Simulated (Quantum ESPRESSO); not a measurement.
# Core-hole calculation of the In K edge in InTe (Pm-3m), part 3 of 3

What does one-electron theory with a core hole give for the In K edge of InTe (Pm-3m)?

Quantum ESPRESSO 7.5; X-ray absorption near-edge structure, plane-wave PAW LDA, one-electron final states by a Lanczos continued fraction.

So far. Step 3 (Spectrum without a core hole, In atom 2): Main maxima below 30 eV (height): 5.4 eV (1.15) and 28.4 eV (1.20). A K edge sees empty p states on the absorber. Step 7 (Spectrum with XCH, In atom 2): Main maxima below 30 eV (height): 4.1 eV (1.26) and 27.3 eV (0.97). 

## (10) Spectrum with FCH, In atom 2

Changed against the first core-hole run: core hole to FCH.

The input, xspectra.in:

```
&input_xspectra
   calculation='xanes_dipole', edge='K'
   prefix='x', outdir='tmp', xiabs=2, xe0=10.7978
   xonly_plot=.false., x_save_file='xanes.sav'
   xniter=3000, xcheck_conv=20, xerror=0.005
   xcoordcrys=.false., xepsilon(1)=1, xepsilon(2)=0, xepsilon(3)=0
/
&plot
   xnepoint=501, xemin=-10, xemax=70, terminator=.true., cut_occ_states=.true.
   xgamma=0.4
/
&pseudos
   filecore='../In.wfc'
/
&cut_occ
   cut_desmooth=0.1, cut_stepl=0.05, cut_stepu=0.05, cut_ierror=1e-5
/
5 5 5 0 0 0
```

Run with:

```console
$ OMP_NUM_THREADS=1 mpirun --oversubscribe --bind-to none -np 4 xspectra.x -nk 4 -in xspectra.in > xspectra.out
```

The log of the run:

```text
     [... banner and references ...]
Reading input_file

     calculation: xanes_dipole

     xepsilon  [cartesian coordinates]:   1.000000   0.000000   0.000000

     xonly_plot: FALSE
        => complete calculation: Lanczos + spectrum plot

     filecore (core-wavefunction file): ../In.wfc

     main plot parameters:
        cut_occ_states: TRUE
        gamma_mode:  constant
        -> using xgamma [eV]:  0.40
        xemin [eV]: -10.00
        xemax [eV]:  70.00
        xnepoint:  501
        xe0 [eV]:  10.797800 (energy zero read in input file)

[...]
x_save_file name:
     ->  xanes.sav
     x_save_file version:  2

     ... End STEP 1 ...

     ... Begin STEP 2 ...

     The spectrum is calculated using the following parameters:
        xe0 [eV]:   10.7978
        the occupied states are elimintate from the spectrum
        xemin [eV]: -10.00
        xemax [eV]:  70.00
        xnepoint:  501
        constant broadening parameter [eV]:    0.400
        Core level energy [eV]: -0.2794E+05
         (from electron binding energy of neutral atoms in X-ray data booklet)

     Cross-section successfully written in xanes.dat

     ... End STEP 2 ...

                                END JOB XSpectra
```

Wall time 1.7 min (4 MPI ranks of Arm Neoverse V1, shared host); peak memory 0.14 GiB; 6.8 min of CPU time.

```csv
E (eV),first run,this run
-2.0,0.54,0.54
-1.0,0.66,0.67
0.0,0.81,0.81
1.0,0.97,0.97
2.0,1.12,1.11
3.0,1.22,1.22
4.0,1.26,1.26
5.0,1.23,1.24
6.0,1.15,1.17
7.0,1.05,1.07
8.0,0.97,0.99
9.0,0.92,0.93
10.0,0.90,0.90
11.0,0.90,0.89
12.0,0.90,0.90
13.0,0.92,0.91
14.0,0.93,0.92
15.0,0.94,0.93
16.0,0.94,0.93
17.0,0.94,0.93
18.0,0.93,0.93
19.0,0.93,0.93
20.0,0.93,0.93
21.0,0.94,0.93
22.0,0.95,0.94
23.0,0.95,0.94
24.0,0.96,0.95
25.0,0.96,0.95
26.0,0.96,0.95
27.0,0.97,0.96
28.0,0.96,0.96
29.0,0.95,0.94
30.0,0.92,0.92
31.0,0.89,0.88
32.0,0.86,0.85
```

The scaled spectrum changes by 1 % r.m.s. The highest intensity below 24 eV goes from 4.1 eV (1.26) to 4.2 eV (1.26).

The photon energy of the zero moves by -0.07 eV.

## (11) The atom with a core hole

The transition-state run needs a data set with half a core electron removed.

The input, In.lda-dn-kjpaw-1shch.ld1.in:

```
&input
   title='In', zed=49., rel=1, iswitch=3, dft='PZ',
   config='1s1.5 2s2 2p6 3s2 3p6 3d10 4s2 4p6 5s2 5p1.5 4d10'
/
&inputp
   file_pseudopw='In.lda-dn-kjpaw-1shch.UPF', author='',
   lpaw=.true.,
   pseudotype=3,
   lloc=-1,
   rcloc=1.9,
   which_augfun='PSQ',
   rmatch_augfun_nc=.true.,
   nlcc=.true.,
   new_core_ps=.true.,
   rcore=1.2,
   tm=.true.,
   zval=13.5,
   lgipaw_reconstruction=.true., use_paw_as_gipaw=.true.
/
6
5S  1  0  2.00  0.00  1.80  2.00  0.0
5S  1  0  0.00  3.00  1.80  2.00  0.0
5P  2  1  1.50  0.00  1.90  2.50  0.0
5P  2  1  0.00  6.00  1.90  2.50  0.0
4D  3  2  10.00  0.00  1.40  1.70  0.0
4D  3  2  0.00  5.00  1.40  1.70  0.0
```

Run with:

```console
$ ld1.x < In.lda-dn-kjpaw-1shch.ld1.in > In.lda-dn-kjpaw-1shch.ld1.out
```

The log of the run:

```text
     [... banner and references ...]
PAW data will be used for GIPAW calculation
     --------------------------- All-electron run ----------------------------

     In
     scalar relativistic calculation

     atomic number is 49.00
     dft =PZ   lsd =0 sic =0 latt =0  beta=0.20 tr2=1.0E-14
     Exchange-correlation= PZ
                           (   1   1   0   0   0   0   0)
     mesh =1241 r(mesh) = 100.30140 a.u. xmin = -7.00 dx = 0.01250
     1 Ry =  13.60569312 eV, c = 137.03599908

     n l     nl                  e(Ry)          e(Ha)          e(eV)
[...]
3 2     4D   1(10.00)       -1.64291       -1.64291        0.00000

     eps = 6.5E-16  iter =  4

     Etot =  -10728.844768 Ry,   -5364.422384 Ha, -145973.369472 eV
     Etotps =  -394.718210 Ry,    -197.359105 Ha,   -5370.414834 eV

     Ekin =     239.484588 Ry,     119.742294 Ha,    3258.353814 eV
     Encl =    -453.033797 Ry,    -226.516899 Ha,   -6163.838821 eV
     Ehrt =     111.841866 Ry,      55.920933 Ha,    1521.686108 eV
     Ecxc =    -293.010867 Ry,    -146.505433 Ha,   -3986.615934 eV
     (Ecc =     -23.854825 Ry,     -11.927413 Ha,    -324.561430 eV)

     ---------------------- End of pseudopotential test ----------------------
```

Run time: 0.81 s. Hardware: 1 MPI rank; peak memory 0.16 GiB.

## (12) Supercell with HCH, In atom 2

The holes are 6.3 Å apart. Half a hole is Slater's transition state, a compromise that weakens the attraction.

Changed against the first core-hole run: core hole from full to half.

The input, scf.in:

```
&control
   calculation='scf', prefix='x', pseudo_dir='../pp', outdir='tmp', tprnfor=.true.
/
&system
   ibrav=0, nat=8, ntyp=3, nbnd=47
   ecutwfc=41, ecutrho=240
   occupations='smearing', smearing='mv', degauss=0.015
   tot_charge=0.5
/
&electrons
   conv_thr=8.0e-08, electron_maxstep=120
   mixing_beta=0.5
/
ATOMIC_SPECIES
Te 1.0 Te.lda-n-kjpaw.UPF
In0 1.0 In.lda-dn-kjpaw-1shch.UPF
In 1.0 In.lda-dn-kjpaw.UPF
CELL_PARAMETERS angstrom
  3.61000000 3.61000000 3.61000000
  -3.61000000 3.61000000 -3.61000000
  -3.61000000 -3.61000000 3.61000000
ATOMIC_POSITIONS crystal
Te   0.50000000 0.00000000 0.00000000
Te   0.50000000 0.50000000 0.50000000
Te   0.00000000 0.00000000 0.50000000
Te   0.00000000 0.50000000 0.00000000
In0  0.00000000 0.00000000 0.00000000
In   0.00000000 0.50000000 0.50000000
In   0.50000000 0.00000000 0.50000000
In   0.50000000 0.50000000 0.00000000
K_POINTS automatic
5 5 5 0 0 0
```

Run with:

```console
$ OMP_NUM_THREADS=1 mpirun --oversubscribe --bind-to none -np 4 pw.x -nk 4 -in scf.in > scf.out
```

The log of the run:

```text
     [... banner and references ...]
[banner, memory and clock lines left out]
using ibrav=0 with symmetry is DISCOURAGED, use correct ibrav instead

     G-vector sticks info

     bravais-lattice index     =            0
     lattice parameter (alat)  =      11.8159  a.u.
     unit-cell volume          =    1269.9254 (a.u.)^3
     number of atoms/cell      =            8
     number of atomic types    =            3
     number of electrons       =        76.00
     number of Kohn-Sham states=           47
     kinetic-energy cutoff     =      41.0000  Ry
     charge density cutoff     =     240.0000  Ry
     scf convergence threshold =      8.0E-08
     mixing beta               =       0.5000
     number of iterations used =            8  plain     mixing
     Exchange-correlation= SLA  PZ   NOGX NOGC
                           (   1   1   0   0   0   0   0)

     celldm(1)=  11.815897  celldm(2)=   0.000000  celldm(3)=   0.000000
     celldm(4)=   0.000000  celldm(5)=   0.000000  celldm(6)=   0.000000

     crystal axes: (cart. coord. in units of alat)
               a(1) = (   0.577350   0.577350   0.577350 )
               a(2) = (  -0.577350   0.577350  -0.577350 )
               a(3) = (  -0.577350  -0.577350   0.577350 )

     reciprocal axes: (cart. coord. in units 2 pi/alat)
               b(1) = ( -0.000000  0.866025  0.866025 )
               b(2) = ( -0.866025  0.866025  0.000000 )
               b(3) = ( -0.866025  0.000000  0.866025 )

     PseudoPot. #1 for Te:     Pseudo is Projector augmented-wave + core cor, Zval =  6.0

     PseudoPot. #2 for In:     Pseudo is Projector augmented-wave + core cor, Zval = 13.5

[...]
iteration #  7     ecut=    41.00 Ry     beta= 0.50
     Davidson diagonalization with overlap
     ethr =  2.78E-10,  avg # of iterations =  2.6

     End of self-consistent calculation

          k =-0.0000 0.0000 0.0000 (  5481 PWs)   bands (ev):

    -7.0104  -7.0104  -7.0104  -6.9813  -6.9813  -3.7101  -3.7101  -3.7101
    -3.5765  -3.5765  -3.5192  -3.4819  -3.4819  -3.4819  -3.4442  -3.4442
    -3.4442  -3.4085  -3.4085  -3.3306  -2.8083   0.2561   0.2561   0.2561
     5.1120   5.1120   5.1120   5.2624   5.2624   5.2624   5.5672   6.3722
     6.3722   8.1144   9.1252   9.1252   9.1252  11.4868  11.5358  11.5358
    14.7847  14.7847  16.2269  16.2269  16.2270  16.6314  16.6314

     [... bands of 9 further k-points ...]

     the Fermi energy is    10.7934 ev

!    total energy              =   -3001.47719959 Ry
     total all-electron energy =   -100300.783141 Ry
     estimated scf accuracy    <          6.1E-09 Ry
     smearing contrib. (-TS)   =      -0.00127234 Ry
     internal energy E=F+TS    =   -3001.47592726 Ry

     The total energy is F=E-TS. E is the sum of the following terms:
     one-electron contribution =    -139.84840412 Ry
     hartree contribution      =     137.64600895 Ry
     xc contribution           =    -250.03160861 Ry
     ewald contribution        =    -420.57764099 Ry
     one-center paw contrib.   =   -2328.66428250 Ry

     convergence has been achieved in   7 iterations

     Forces acting on atoms (cartesian axes, Ry/au):

     atom    1 type  1   force =    -0.00000000   -0.00000000    0.00000000
     atom    2 type  1   force =    -0.00000000   -0.00000000    0.00000000
     atom    3 type  1   force =     0.00000000   -0.00000000    0.00000000
[...]
atom    7 type  3   force =     0.00000000   -0.00000000   -0.00000000
     atom    8 type  3   force =     0.00000000   -0.00000000   -0.00000000

     Total force =     0.000000     Total SCF correction =     0.000000

     XML data file, charge density, pseudopotentials, collected wavefunctions
```

Elapsed: 21 s, on 4 MPI ranks; peak memory 0.18 GiB.

Energy with the hole: -1364661.675 eV, cores included.

## (13) Spectrum with HCH, In atom 2

Changed against the first core-hole run: core hole from full to half.

Edit xspectra.in of step 10 so:

```diff
@@ -2,3 +2,3 @@
    calculation='xanes_dipole', edge='K'
-   prefix='x', outdir='tmp', xiabs=2, xe0=10.7978
+   prefix='x', outdir='tmp', xiabs=2, xe0=10.7934
    xonly_plot=.false., x_save_file='xanes.sav'
```

Run with:

```console
$ OMP_NUM_THREADS=1 mpirun --oversubscribe --bind-to none -np 4 xspectra.x -nk 4 -in xspectra.in > xspectra.out
```

The log of the run:

```text
     [... banner and references ...]
Reading input_file

     calculation: xanes_dipole

     xepsilon  [cartesian coordinates]:   1.000000   0.000000   0.000000

     xonly_plot: FALSE
        => complete calculation: Lanczos + spectrum plot

     filecore (core-wavefunction file): ../In.wfc

     main plot parameters:
        cut_occ_states: TRUE
        gamma_mode:  constant
        -> using xgamma [eV]:  0.40
        xemin [eV]: -10.00
        xemax [eV]:  70.00
        xnepoint:  501
        xe0 [eV]:  10.793400 (energy zero read in input file)

[...]
x_save_file name:
     ->  xanes.sav
     x_save_file version:  2

     ... End STEP 1 ...

     ... Begin STEP 2 ...

     The spectrum is calculated using the following parameters:
        xe0 [eV]:   10.7934
        the occupied states are elimintate from the spectrum
        xemin [eV]: -10.00
        xemax [eV]:  70.00
        xnepoint:  501
        constant broadening parameter [eV]:    0.400
        Core level energy [eV]: -0.2794E+05
         (from electron binding energy of neutral atoms in X-ray data booklet)

     Cross-section successfully written in xanes.dat

     ... End STEP 2 ...

                                END JOB XSpectra
```

The job ended after 1.7 min (4 MPI ranks; peak memory 0.14 GiB; 6.9 min of CPU time).

```csv
E (eV),first run,this run
-2.0,0.54,0.46
-1.0,0.66,0.56
0.0,0.81,0.69
1.0,0.97,0.82
2.0,1.12,0.96
3.0,1.22,1.08
4.0,1.26,1.16
5.0,1.23,1.18
6.0,1.15,1.15
7.0,1.05,1.08
8.0,0.97,1.01
9.0,0.92,0.95
10.0,0.90,0.92
11.0,0.90,0.92
12.0,0.90,0.93
13.0,0.92,0.95
14.0,0.93,0.97
15.0,0.94,0.99
16.0,0.94,1.01
17.0,0.94,1.02
18.0,0.93,1.02
19.0,0.93,1.02
20.0,0.93,1.03
21.0,0.94,1.04
22.0,0.95,1.06
23.0,0.95,1.08
24.0,0.96,1.09
25.0,0.96,1.10
26.0,0.96,1.12
27.0,0.97,1.14
28.0,0.96,1.15
29.0,0.95,1.14
30.0,0.92,1.12
31.0,0.89,1.08
32.0,0.86,1.04
```

The scaled spectrum changes by 11 % r.m.s. The highest intensity below 24 eV goes from 4.1 eV (1.26) to 4.9 eV (1.18).

## (14) Supercell with XCH, In atom 2

Another set-up is tried: limit of SCF steps to 4.

Edit scf.in of step 12 so:

```diff
@@ -4,9 +4,8 @@
 &system
-   ibrav=0, nat=8, ntyp=3, nbnd=47
+   ibrav=0, nat=8, ntyp=3, nbnd=48
    ecutwfc=41, ecutrho=240
    occupations='smearing', smearing='mv', degauss=0.015
-   tot_charge=0.5
 /
 &electrons
-   conv_thr=8.0e-08, electron_maxstep=120
+   conv_thr=8.0e-08, electron_maxstep=4
    mixing_beta=0.5
@@ -15,3 +14,3 @@
 Te 1.0 Te.lda-n-kjpaw.UPF
-In0 1.0 In.lda-dn-kjpaw-1shch.UPF
+In0 1.0 In.lda-dn-kjpaw-1sch.UPF
 In 1.0 In.lda-dn-kjpaw.UPF
```

Run with:

```console
$ OMP_NUM_THREADS=1 mpirun --oversubscribe --bind-to none -np 4 pw.x -nk 4 -in scf.in > scf.out
```

The log of the run:

```text
     [... banner and references ...]
[banner, memory and clock lines left out]
using ibrav=0 with symmetry is DISCOURAGED, use correct ibrav instead

     G-vector sticks info

     bravais-lattice index     =            0
     lattice parameter (alat)  =      11.8159  a.u.
     unit-cell volume          =    1269.9254 (a.u.)^3
     number of atoms/cell      =            8
     number of atomic types    =            3
     number of electrons       =        77.00
     number of Kohn-Sham states=           48
[...]
iteration #  3     ecut=    41.00 Ry     beta= 0.50
     Davidson diagonalization with overlap
     ethr =  1.28E-05,  avg # of iterations =  3.6

     total energy              =   -2997.63659887 Ry
     estimated scf accuracy    <       0.00120564 Ry

     iteration #  4     ecut=    41.00 Ry     beta= 0.50
     Davidson diagonalization with overlap
     ethr =  1.57E-06,  avg # of iterations =  4.2

     total energy              =   -2997.63672001 Ry
     estimated scf accuracy    <       0.00020585 Ry

     End of self-consistent calculation

     convergence NOT achieved after   4 iterations: stopping

     XML data file, charge density
```

Run time: 14 s. Hardware: 4 MPI ranks; peak memory 0.17 GiB.

The step limit was set too low: the run stopped before it met its threshold, however near it may have come, and gives no result to build on.

## (15) What the core hole does

Both curves are counted from their own zero, so only the shift of weight within the empty states shows.

```csv
E (eV),no hole,XCH
-2.0,0.43,0.54
-1.0,0.53,0.66
0.0,0.64,0.81
1.0,0.77,0.97
2.0,0.90,1.12
3.0,1.02,1.22
4.0,1.11,1.26
5.0,1.15,1.23
6.0,1.14,1.15
7.0,1.09,1.05
8.0,1.02,0.97
9.0,0.97,0.92
10.0,0.94,0.90
11.0,0.94,0.90
12.0,0.95,0.90
13.0,0.97,0.92
14.0,0.99,0.93
15.0,1.01,0.94
16.0,1.03,0.94
17.0,1.04,0.94
18.0,1.05,0.93
19.0,1.05,0.93
20.0,1.06,0.93
21.0,1.07,0.94
22.0,1.09,0.95
23.0,1.11,0.95
24.0,1.12,0.96
25.0,1.14,0.96
26.0,1.16,0.96
27.0,1.18,0.97
28.0,1.20,0.96
29.0,1.19,0.95
30.0,1.17,0.92
31.0,1.13,0.89
32.0,1.09,0.86
```

With each curve scaled to its own mean, the area from −2 to 6 eV with the hole is 8.1 against 6.9, and the centre of weight from −1 to 20 eV moves by -0.6 eV: the hole pulls the absorber's empty states down.

## (16) Runs not followed above

These runs aren't followed: redraws of a spectrum that repeat one shown, runs with a planted fault or a state judged unsound, or a program's part that gave no sound spectrum.

| program | step | status | elapsed |
| --- | --- | --- | --- |
| Quantum ESPRESSO | no core hole, redrawn | converged | 4.4 s |
| Quantum ESPRESSO | spectrum with XCH, redrawn | converged | 2.2 s |

## (17) What came out

```yaml
absorber_and_edge: In K, atom 2 of the ground-state input (counted from 1)
surroundings: 8 Te at 3.13 Å (cubic, site symmetry m-3m)
highest_intensity_below_24_ev: 4.1 eV above the zero, height 1.26
```

**Reading.** The In K edge of atom 2, with 8 Te at 3.13 Å (cubic, site symmetry m-3m), has its highest intensity of the first 24 eV at 4.1 eV above the zero, 1.3 times the mean level of the first 20 eV (Lorentzian half width 3.96 eV (not a setting of the program: the run's 0.4 eV curve was folded afterwards with a further Lorentzian)). With each curve scaled to its own mean, the area from −2 to 6 eV with the hole is 8.1 against 6.9, and the centre of weight from −1 to 20 eV moves by -0.6 eV: the hole pulls the absorber's empty states down. Changing the core hole to FCH alters the shape by 1 % r.m.s., so the result is insensitive to this choice. Changing the core hole from full to half alters the shape by 11 % r.m.s., a modest effect on the whole. The primitive cell holds an odd number of electrons, so a spin-paired run has to come out metallic; that is right for a metal, but some such compounds are magnetic or distorted insulators. The holes are only 6.3 Å apart, so the shape is probably not converged with cell size; no larger cell was run here. The structure is a published determination, not relaxed.

[Banner, clock and machine lines of the logs are left out without a mark of their own.]

[Logs are printed without paths, hosts, clocks, repeated set-up lines and the standing remarks that a program may print on its own settings, such as how far it seeks lower states.]

[Hosts, paths, dates, database ids (printed as entryN), source tags and the programs' standing remarks are cut or masked in the printed files.]

[Lists of maxima count a maximum above −3 eV only where it reaches 4 % of the highest in the window and stands out from its surroundings by 2 % of it (1.5 % where it reaches 55 %); shoulders and weaker maxima are passed over, and of the rest the first, up to two pre-edge ones and the few strongest are named.]
